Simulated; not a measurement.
## Anharmonic phonons and stability of InAs (F-43m)

Aim: the vibrations and stability of InAs with thermal and zero-point motion included.

Calculated with an electronic-structure code; DFT PBEsol, scalar-relativistic, plane waves, PAW; PAW set soft_1.

The database entry behind the starting cell differs from later determinations by our own check (about 0.4 % short), so it need not match the best structure at ambient conditions.

### Step 1. The starting structure

Symmetry: F-43m, No. 216, cubic system. The conventional cell has a = 6.036 Å, b = 6.036 Å, c = 6.036 Å, α = 90.00°, β = 90.00°, γ = 90.00°. Nearest to In lie 4 As at 2.61 Å. Nearest to As lie 4 In at 2.61 Å. Farther neighbours are not listed.

### Step 2. A first coarse run

A cheap single point shows whether the cell is a metal or an insulator and how far it is from rest; that sets the k-mesh and the occupations of what follows.

File input.yaml:

```yaml
crystal:
  lattice:
    - [0.0, 3.018, 3.018]
    - [3.018, 0.0, 3.018]
    - [3.018, 3.018, 0.0]
  atoms:
    - { symbol: In, position: [0.0, 0.0, 0.0] }
    - { symbol: As, position: [0.25, 0.25, 0.25] }
kpoints:
  mp_grid: { grid: [6, 6, 6] }
hamiltonian:
  xc: pbesol
  pseudopotentials: { kind: paw, paw: { folder: soft_1 }, xc_functional: pbe }
scf:
  occupations: { method: gaussian, width: 0.1 }
  lower_state_search: "off"
output:
  forces: true
  stress: true
  eigenvalues: true
```

Started as:

```bash
$ dft run input.yaml --threads 4 --pin off --max-ram 16384MiB --backend cpu --events-out ev --progress --plain --runs-dir out
```

Numbers of over 12 decimals in the logs are rounded to 6 here.

The program printed:

```text
Engine: dft, aarch64-unknown-linux-gnu
Pseudopotentials: kind: paw
Pseudopotential: In, paw, valence charge 13, recommended cutoff 420 eV (normal), soft_1/In.paw
Pseudopotential: As, paw, valence charge 15, recommended cutoff 420 eV (normal), soft_1/As.paw
Functional definition: PBEsol
  exchange = pbesol_x
  correlation = pbesol_c
Crystal: 2 atoms, lattice volume = 54.978 Å³
Basis set: ecut = 420 eV, 1067 PW (Γ), exchange–correlation on 60×60×60 points (8 copies of the dense FFT grid, shifted against one another)
Bands: 18, of which v1, the nominal top of the filled ones, is band 14 counted from 1 (13 counted from 0)
Symmetry: 24 space group operations
Space group: F-43m (ITA 216), of the structure as read, at distance tolerance 3.8e-5 Å
k-points: 16 of 216 (time reversal used)
Non-local potential: In, projectors of the file, l = 0: 2, l = 1: 2, l = 2: 2, l = 3: 1
Non-local potential: As, projectors of the file, l = 0: 2, l = 1: 2, l = 2: 3, l = 3: 1
PAW form: soft (Blöchl's): semilocal exchange-correlation on the pseudo side does not see the compensation charge
PAW frozen core: In, regenerated for the run's functional, and the local potential with it (the file was generated under x = pbe(κ = 0.804, μ = 0.219515), c = pbe(β = 0.066725))
PAW frozen core: As, regenerated for the run's functional, and the local potential with it (the file was generated under x = pbe(κ = 0.804, μ = 0.219515), c = pbe(β = 0.066725))
PAW one-centre angular grid: In, 590 points (default); XC on 64 Gauss nodes
PAW one-centre angular grid: As, 590 points (default); XC on 64 Gauss nodes
Initial density: superposition of atomic densities (chi_scale 0.1, normalization cell, long waves kept (reshape's long-wave potential 0.00 eV rms))
Initial wavefunctions: pseudopotential atomic-orbital guess
Functional: x = pbesol(κ = 0.804, μ = 0.123457), c = pbesol(β = 0.046)
SCF iter   1: F=—  HF=-10338.963904 eV  |F-HF|=—  |Δ(HF+E_count)|=         —  Δρ=2.90e-2  dr2=3.75e-1  ethr=3.10e-3  ⟨swp⟩=5.9  Hψ=1394  notcnv=0
preconditioner: auto → none  [insulator: Δε(μ)=1.026 eV  Ē_g=14.705 eV  σ=0.100 eV  W_gap=0.67  n_scr=14 (ndim 8)  ℏωp=21.2 eV  f_vac=0.007  D(μ)=0.14/eV (n_scr^D=0)  ε∞_Penn≈3.1]
SCF iter   2: F=—  HF=-10338.883666 eV  |F-HF|=—  |Δ(HF+E_count)|=   8.02e-2  Δρ=1.33e-2  dr2=6.85e-2  ethr=1.34e-3  ⟨swp⟩=2.0  Hψ=478  notcnv=0
SCF iter   3: F=—  HF=-10338.872443 eV  |F-HF|=—  |Δ(HF+E_count)|=   1.12e-2  Δρ=2.06e-3  dr2=5.35e-3  ethr=2.45e-4  ⟨swp⟩=3.0  Hψ=498  notcnv=0
SCF iter   4: F=—  HF=-10338.870434 eV  |F-HF|=—  |Δ(HF+E_count)|=   2.01e-3  Δρ=6.38e-4  dr2=1.08e-4  ethr=1.91e-5  ⟨swp⟩=2.0  Hψ=513  notcnv=0
SCF iter   5: F=—  HF=-10338.870463 eV  |F-HF|=—  |Δ(HF+E_count)|=   2.84e-5  Δρ=1.94e-4  dr2=7.37e-6  ethr=3.85e-7  ⟨swp⟩=3.0  Hψ=513  notcnv=0
SCF iter   6: F=—  HF=-10338.870475 eV  |F-HF|=—  |Δ(HF+E_count)|=   1.19e-5  Δρ=1.63e-5  dr2=1.15e-7  ethr=2.63e-8  ⟨swp⟩=2.1  Hψ=339  notcnv=0
SCF iter   7: F=-10338.870475 eV  HF=-10338.870475 eV  |F-HF|=1.80e-8  |Δ(HF+E_count)|=   6.47e-9  Δρ=5.18e-6  dr2=1.25e-8  ethr=3.57e-10  ⟨swp⟩=5.5  Hψ=1275  notcnv=0
SCF 1 converged in 7 iterations: F = -10338.870475 eV  dr2 = 1.25e-8
  greatest PAW one-centre occupation: 0.999 electrons in one spin orbital (limit 2), on the As atom at site 1 (counted from 0), in its partial waves of l = 2
SCF converged after 7 iterations
Free energy (F): -10338.870475 eV
Harris-Foulkes:  -10338.870475 eV  (|F-HF|=1.80e-8)
Internal energy: -10338.869760 eV  (E = F + TS)
E sigma→0 (E₀):  -10338.870118 eV
Entropy (-TS):   -0.000714 eV (-0.357 meV/atom)
Fermi energy:    7.647110 eV
--- Per-component energies (eV) ---
  E_band       = -318.642748
  E_kinetic    = 317.493680
  E_local      = -3472.022193  (includes V_loc(G=0)·N_el)
  E_nonlocal   = -63.424247
  E_hartree    = 1727.059548
  E_xc         = -211.747862
  E_vxc        = -163.498268  (∫ρ·V_xc dr)
  E_paw        = -6109.631747  (= ΣΔE_a)
  E_vpaw       = -391.316786  (= ΣTr[D̂ρ^β])
  E_aug_tail   = 0.000144  (compensation charges beyond the density's cutoff)
  E_ewald      = -2527.799418
  E_core_change = 1.202334  (= ΣΔE_core)
  E_smearing   = -0.000714  (= −TS)
  E_closure    = 0.000000  (closes the sum)
  Σ components = -10338.870475   (vs F -10338.870475, Δ=0.00e0)
--- Forces (eV/Å), atoms counted from 1 ---
  atom   1  In     0.00000000    -0.00000000    -0.00000000
  atom   2  As    -0.00000000    -0.00000000     0.00000000
  max |Σ_I F_I| component: 2.66e-16 eV/Å
--- Stress (GPa, compression-positive) ---
        1.589160       0.000000      -0.000000
       -0.000000       1.589160       0.000000
        0.000000       0.000000       1.589160
  P = ⅓ Tr σ = 1.5892 GPa (15.892 kbar)
--- Band table (eV; the first three rows and the last of 16) ---
  k-point 0: bands = [... 10 lower, -4.3114, 7.3525, 7.6167, 7.6167, 7.6167, 11.4810, 11.4810, 11.4810]
  k-point 1: bands = [... 10 lower, -4.0238, 5.0714, 7.2969, 7.2969, 8.8132, 11.8731, 11.9308, 11.9308]
  k-point 2: bands = [... 10 lower, -3.3081, 2.8229, 6.8111, 6.8111, 8.6586, 12.2920, 12.2920, 13.6867]
  k-point 15: bands = [... 10 lower, -2.2210, 1.8223, 4.7570, 4.8095, 10.6158, 11.0130, 14.0028, 14.5378]
```

The job ended after 1.2 s (4 threads of Arm Neoverse V1, shared host; peak memory 0.32 GiB).

Numbers from this step:

| Property | Result |
| --- | --- |
| pressure | 1.589 GPa |
| volume per atom | 27.49 Å³/atom |
| gap on the k-mesh | 0 eV |

The start is under 1.6 GPa at this level and looks like a metal on this mesh.

### Step 3. Finding the static equilibrium

Phonons are second derivatives about a minimum, so cell and atoms are relaxed first, inside the symmetry of the start.

input.yaml: that of step 2 with these lines changed.

```diff
@@ -9,3 +9,3 @@
 kpoints:
-  mp_grid: { grid: [6, 6, 6] }
+  mp_grid: { grid: [12, 12, 12] }
 hamiltonian:
@@ -20 +20,10 @@
   eigenvalues: true
+  write_density: true
+  write_potential: true
+  elf: true
+  volumetric_format: npy
+relax:
+  adjacent_minimum: "off"
+  f_tol: 0.005
+  max_steps: 80
+  cell: { stress_tol: 0.05 }
```

The program printed:

```text
[...]
Crystal: 2 atoms, lattice volume = 54.978 Å³
Basis set: ecut = 420 eV, 1067 PW (Γ), exchange–correlation on 60×60×60 points (8 copies of the dense FFT grid, shifted against one another)
Bands: 18, of which v1, the nominal top of the filled ones, is band 14 counted from 1 (13 counted from 0)
Symmetry: 24 space group operations
[...]
k-points: 72 of 1728 (time reversal used)
[...]
SCF iter   1: F=—  HF=-10338.982144 eV  |F-HF|=—  |Δ(HF+E_count)|=         —  Δρ=2.89e-2  dr2=3.69e-1  ethr=3.10e-3  ⟨swp⟩=6.0  Hψ=6477  notcnv=0
[...]
SCF iter   7: F=-10338.890178 eV  HF=-10338.890178 eV  |F-HF|=1.64e-8  |Δ(HF+E_count)|=   6.81e-9  Δρ=4.96e-6  dr2=1.14e-8  ethr=3.57e-10  ⟨swp⟩=9.4  Hψ=9141  notcnv=0
SCF 1 converged in 7 iterations: F = -10338.890178 eV  dr2 = 1.14e-8
[...]
relax step   1: F+E_penalty+E_count = -10338.89017784 eV  Δ(F+E_penalty+E_count) = +0.000e0 eV  max|allowed force component| = 1.081e-16 eV/Å  Δτ_max = 0.0000 Å  P = +1.506 GPa  Ω = 54.978 Å³  (7 SCF iters, dr2 threshold 1.00e-7 eV, accepted)
Crystal: 2 atoms, lattice volume = 56.868 Å³
Basis set: ecut = 420 eV, 1139 PW (Γ), exchange–correlation on 60×60×60 points (8 copies of the dense FFT grid, shifted against one another)
[...]
iter 1 solved again at ethr=3.62e-6 eV; its pass at ethr=3.10e-3 eV (dr2=1.01e-3 eV) is discarded
[...]
SCF iter   5: F=-10338.895735 eV  HF=-10338.895735 eV  |F-HF|=2.72e-8  |Δ(HF+E_count)|=   4.79e-7  Δρ=8.86e-6  dr2=2.53e-8  ethr=7.14e-10  ⟨swp⟩=9.6  Hψ=9373  notcnv=0
SCF 2 converged in 5 iterations: F = -10338.895735 eV  dr2 = 2.53e-8
relax step   2: F+E_penalty+E_count = -10338.89573540 eV  Δ(F+E_penalty+E_count) = -5.558e-3 eV  max|allowed force component| = 4.012e-17 eV/Å  Δτ_max = 0.0000 Å  P = -0.458 GPa  Ω = 56.868 Å³  energy of the carried Pulay correction = -2.512e-4 eV  (5 SCF iters, dr2 threshold 2.00e-7 eV, accepted)
Crystal: 2 atoms, lattice volume = 56.416 Å³
[...]
SCF iter   4: F=-10338.896477 eV  HF=-10338.896477 eV  |F-HF|=2.09e-8  |Δ(HF+E_count)|=   1.06e-7  Δρ=8.29e-6  dr2=2.28e-8  ethr=7.14e-10  ⟨swp⟩=10.1  Hψ=10190  notcnv=0
SCF 3 converged in 4 iterations: F = -10338.896477 eV  dr2 = 2.28e-8
  Residual-converged pass: ⟨swp⟩=1.0  Hψ=1594  notcnv=0  max |occ|·‖R‖ = 7.0e-9 eV (tolerance 1.0e-8 eV)  dr2=2.28e-8  dr2_onsite=3.77e-9  max |Δocc| = 1.3e-11
relax step   3: F+E_penalty+E_count = -10338.89647665 eV  Δ(F+E_penalty+E_count) = -7.413e-4 eV  max|allowed force component| = 2.067e-17 eV/Å  Δτ_max = 0.0000 Å  P = -0.022 GPa  Ω = 56.416 Å³  energy of the carried Pulay correction = -1.919e-4 eV  (4 SCF iters, dr2 threshold 2.00e-7 eV, accepted)
[...]
SCF iter   5: F=-10338.896678 eV  HF=-10338.896678 eV  |F-HF|=0.00e0  |Δ(HF+E_count)|=  1.76e-10  Δρ=1.58e-7  dr2=1.11e-11  ethr=1.00e-12  ⟨swp⟩=6.0  Hψ=5590  notcnv=0
SCF 4 converged in 5 iterations: F = -10338.896678 eV  dr2 = 1.11e-11
relax step   4: F+E_penalty+E_count = -10338.89667806 eV  Δ(F+E_penalty+E_count) = -2.014e-4 eV  max|allowed force component| = 3.119e-17 eV/Å  Δτ_max = 0.0000 Å  P = -0.021 GPa  Ω = 56.416 Å³  stress off target by 2.06e-2 GPa  SCF on the basis re-selected at this cell (its energy is not comparable with the rows above)  (5 SCF iters)
basis re-selected at this cell: Δ(F+E_penalty+E_count) = -2.014e-4 eV, ΔP = +0.001 GPa vs the last step (what re-selecting the basis moved, of the pressure what is left beyond the Pulay correction that the steps carried, after the strain that the cell walked since its last selection, with what the two solves' SCF thresholds leave and, on support functions, any second-order correction that the steps lacked; it is no m [...]
SCF converged after 5 iterations
Free energy (F): -10338.896678 eV
[...]
Internal energy: -10338.896525 eV  (E = F + TS)
E sigma→0 (E₀):  -10338.896601 eV
Entropy (-TS):   -0.000153 eV (-0.077 meV/atom)
Fermi energy:    7.330911 eV
[...]
--- Stress (GPa, compression-positive) ---
       -0.020587       0.000000       0.000000
        0.000000      -0.020587       0.000000
        0.000000       0.000000      -0.020587
  P = ⅓ Tr σ = -0.0206 GPa (-0.206 kbar)
--- Band table (eV; the first three rows and the last of 72) ---
  k-point 0: bands = [... 10 lower, -4.4917, 6.8797, 7.2703, 7.2703, 7.2703, 11.1291, 11.1291, 11.1291]
  k-point 1: bands = [... 10 lower, -4.4212, 5.9264, 7.1811, 7.1811, 7.9810, 11.1431, 11.2616, 11.2616]
  k-point 2: bands = [... 10 lower, -4.2177, 4.7308, 6.9644, 6.9644, 8.3953, 11.4818, 11.5647, 11.5647]
  k-point 71: bands = [... 10 lower, -2.5038, 1.6237, 4.3733, 4.4569, 11.3649, 11.4769, 12.1443, 13.2472]
--- Relaxed structure (3 steps of the walk, 3 accepted, 1 SCFs on fresh bases) ---
  F+E_penalty+E_count = -10338.89667806 eV   max|allowed force component| = 3.119e-17 eV/Å   (the final SCF, on the basis selected at the relaxed cell)
  cell:  # Å, volume = 56.4158 Å³
    - [0, 3.044086, 3.044086]
    - [3.044086, 0, 3.044086]
    - [3.044086, 3.044086, 0]
  atoms:
    - { symbol: In, position: [0, 0, 0] }
    - { symbol: As, position: [0.250000, 0.250000, 0.250000] }
```

It took 8 s on 4 threads; peak memory 0.44 GiB; 30 s of CPU time.

Step by step:

| step | energy less that of the first step (eV) | largest force component (eV/Å) | pressure (GPa) | volume (Å³) |
| --- | --- | --- | --- | --- |
| 1 | 0.0000 | 0.0000 | 1.51 | 54.98 |
| 2 | -0.0056 | 0.0000 | -0.46 | 56.87 |
| 3 | -0.0063 | 0.0000 | -0.02 | 56.42 |
| 4* | -0.0065 | 0.0000 | -0.02 | 56.42 |

Relaxation steps marked * repeat the geometry before them on a plane-wave basis chosen anew for their cell, so energy and pressure can jump there.

The run keeps the 24 symmetry operations that it works with, so distortions that break them were not tested.

| conventional cell, symmetrised | before | after | change |
| --- | --- | --- | --- |
| a (Å) | 6.036 | 6.088 | +0.9 % |
| b (Å) | 6.036 | 6.088 | +0.9 % |
| c (Å) | 6.036 | 6.088 | +0.9 % |
| volume (Å³/atom) | 27.49 | 28.21 | +2.6 % |

The relaxed structure:

```xyz
2
Lattice="0.0000 3.0441 3.0441 3.0441 0.0000 3.0441 3.0441 3.0441 0.0000" Properties=species:S:1:pos:R:3 pbc="T T T"
In    0.0000    0.0000    0.0000
As    1.5220    1.5220    1.5220
```

This step gave:

* pressure: -0.02059 GPa
* volume per atom: 28.21 Å³/atom

ELF in the ac plane of a cell with a along [110], b along [-110] and c along [001] of the cube at fractional y = 0.500, with atoms of In and As within 0.2 Å of it. It is the smooth field of the valence electrons, not physical close to the nuclei.

Values, 9 rows by 16 columns, each cell a mean:
```
0.16 0.09 0.03 0.02 0.02 0.02 0.07 0.15 0.16 0.09 0.03 0.02 0.02 0.02 0.07 0.15
0.02 0.03 0.05 0.09 0.09 0.06 0.03 0.02 0.02 0.03 0.05 0.09 0.09 0.06 0.03 0.02
0.02 0.08 0.18 0.22 0.22 0.19 0.11 0.03 0.02 0.08 0.18 0.22 0.22 0.19 0.11 0.03
0.11 0.19 0.24 0.18 0.15 0.24 0.21 0.13 0.11 0.19 0.24 0.18 0.15 0.24 0.21 0.13
0.50 0.40 0.23 0.06 0.02 0.19 0.33 0.50 0.50 0.40 0.23 0.06 0.02 0.19 0.33 0.50
0.58 0.69 0.39 0.21 0.19 0.30 0.64 0.63 0.58 0.69 0.39 0.21 0.19 0.30 0.64 0.63
0.15 0.58 0.61 0.28 0.23 0.51 0.66 0.25 0.15 0.58 0.61 0.28 0.23 0.51 0.66 0.25
0.46 0.59 0.46 0.14 0.09 0.36 0.59 0.50 0.46 0.59 0.46 0.14 0.09 0.36 0.59 0.50
0.58 0.44 0.18 0.03 0.02 0.11 0.36 0.55 0.58 0.44 0.18 0.03 0.02 0.11 0.36 0.55
```
Columns run along a (8.6 Å), rows up along c (6.1 Å), edges of the conventional cell, whose origin can differ from the input's. Atoms in or near the plane, at fractional coordinates: In at (0.75, 0.50), In at (0.25, 0.50), As at (0.50, 0.25), As at (0.00, 0.25).

Electrostatic potential energy in the ac plane of a cell with a along [110], b along [-110] and c along [001] of the cube at fractional y = 0.500, with atoms of In and As within 0.2 Å of it. With pseudopotentials it is smooth inside the atoms' cores, unlike the true potential.

Values in eV, 9 rows by 16 columns, each cell a mean:
```
 11  11  11  12  12  12  11  11  11  11  11  12  12  12  11  11
 11  11  11  11  11  11  11  11  11  11  11  11  11  11  11  11
 11  10   8   5   4   8  10  11  11  10   8   5   4   8  10  11
 11   8  -3 -23 -25 -10   7  10  11   8  -3 -23 -25 -10   7  10
  9   7 -13 -30 -30 -21   4   9   9   7 -13 -30 -30 -21   4   9
 -5  -1   0 -16 -18  -5   1  -5  -5  -1   0 -16 -18  -5   1  -5
 11  -6   5   8   7   7  -5   7  11  -6   5   8   7   7  -5   7
 -2  -4   8  11  11  10   0  -4  -2  -4   8  11  11  10   0  -4
  6   9  11  12  12  11  10   7   6   9  11  12  12  11  10   7
```
Columns run along a (8.6 Å; values clipped at the 3rd and 97th percentile), rows up along c (6.1 Å), edges of the conventional cell, whose origin can differ from the input's. Atoms in or near the plane, at fractional coordinates: In at (0.75, 0.50), In at (0.25, 0.50), As at (0.50, 0.25), As at (0.00, 0.25).

Valence density in the ac plane of a cell with a along [110], b along [-110] and c along [001] of the cube at fractional y = 0.500, with atoms of In and As within 0.2 Å of it. It is the smooth field of the valence electrons, not physical close to the nuclei.

Values in e/Å³, 9 rows by 16 columns, each cell a mean:
```
 0  0  0  0  0  0  0  0  0  0  0  0  0  0  0  0
 0  0  0  0  0  0  0  0  0  0  0  0  0  0  0  0
 0  0  0  0  0  0  0  0  0  0  0  0  0  0  0  0
 0  0  0  3  3  1  0  0  0  0  0  3  3  1  0  0
 0  0  1  6  8  2  0  0  0  0  1  6  8  2  0  0
 1  1  0  1  2  1  0  1  1  1  0  1  2  1  0  1
23  2  0  0  0  0  1 14 23  2  0  0  0  0  1 14
 4  1  0  0  0  0  0  3  4  1  0  0  0  0  0  3
 0  0  0  0  0  0  0  0  0  0  0  0  0  0  0  0
```
Columns run along a (8.6 Å), rows up along c (6.1 Å), edges of the conventional cell, whose origin can differ from the input's. Atoms in or near the plane, at fractional coordinates: In at (0.75, 0.50), In at (0.25, 0.50), As at (0.50, 0.25), As at (0.00, 0.25).

The relaxation ends with a pressure of -0.02 GPa.

### Step 4. Tight relaxation

The thresholds are tightened for a last relaxation ahead of the phonons, and where mesh or smearing change with them the cell follows.

input.yaml, the sections that differ from step 3:

```yaml
crystal:
  lattice:
    - [0.0, 3.0440858019, 3.0440858019]
    - [3.0440858019, 0.0, 3.0440858019]
    - [3.0440858019, 3.0440858019, 0.0]
  atoms:
    - { symbol: In, position: [0.0, 0.0, 0.0] }
    - { symbol: As, position: [0.25, 0.25, 0.25] }
scf:
  occupations: { method: methfessel_paxton, width: 0.2 }
  lower_state_search: "off"
output:
  forces: true
  stress: true
  eigenvalues: true
relax:
  adjacent_minimum: "off"
  f_tol: 0.001
  max_steps: 60
  cell: { stress_tol: 0.01 }
# kpoints, hamiltonian: as in step 3
```

The program printed:

```text
[...]
Crystal: 2 atoms, lattice volume = 56.416 Å³
Basis set: ecut = 420 eV, 1067 PW (Γ), exchange–correlation on 60×60×60 points (8 copies of the dense FFT grid, shifted against one another)
Bands: 18, of which v1, the nominal top of the filled ones, is band 14 counted from 1 (13 counted from 0)
Symmetry: 24 space group operations
[...]
k-points: 72 of 1728 (time reversal used)
[...]
k-point 71: bands = [... 10 lower, -2.4979, 1.6285, 4.3780, 4.4615, 11.3742, 11.4840, 12.1527, 13.2544]
--- Relaxed structure (2 steps of the walk, 2 accepted, 1 SCFs on fresh bases) ---
[...]
cell:  # Å, volume = 56.3854 Å³
    - [0, 3.043540, 3.043540]
    - [3.043540, 0, 3.043540]
    - [3.043540, 3.043540, 0]
  atoms:
    - { symbol: In, position: [0, 0, 0] }
    - { symbol: As, position: [0.25, 0.25, 0.25] }
[key lines of the parts left out:]
SCF converged after 4 iterations
Free energy (F): -10338.896389 eV
Fermi energy:    7.321092 eV
P = ⅓ Tr σ = 0.0080 GPa (0.080 kbar)
```

It took 5.7 s on 4 threads; peak memory 0.43 GiB; 21 s of CPU time.

Little changed from the start: no atom moved by 0.005 Å and no cell edge by 0.1 %.

Numbers from this step:

```
pressure        : 0.008048 GPa
volume per atom : 28.19 Å³/atom
```

The residual pressure is 0.0080 GPa, small enough for phonons.

(Continued in part 2 of 3.)

[Logs are printed without paths, hosts, clocks, repeated set-up lines and the standing remarks that a program may print on its own settings, such as how far it seeks lower states.]

[Hosts, paths, dates, database ids (printed as entryN), source tags and the programs' standing remarks are cut or masked in the printed files.]

[A step with changed settings may run another functional than the one named; its input shows which.]

[Pressures of single members of a volume series are the stress at the run's cutoff; with an incomplete basis they can lie off −dE/dV of the same runs, and they are not shown converged.]
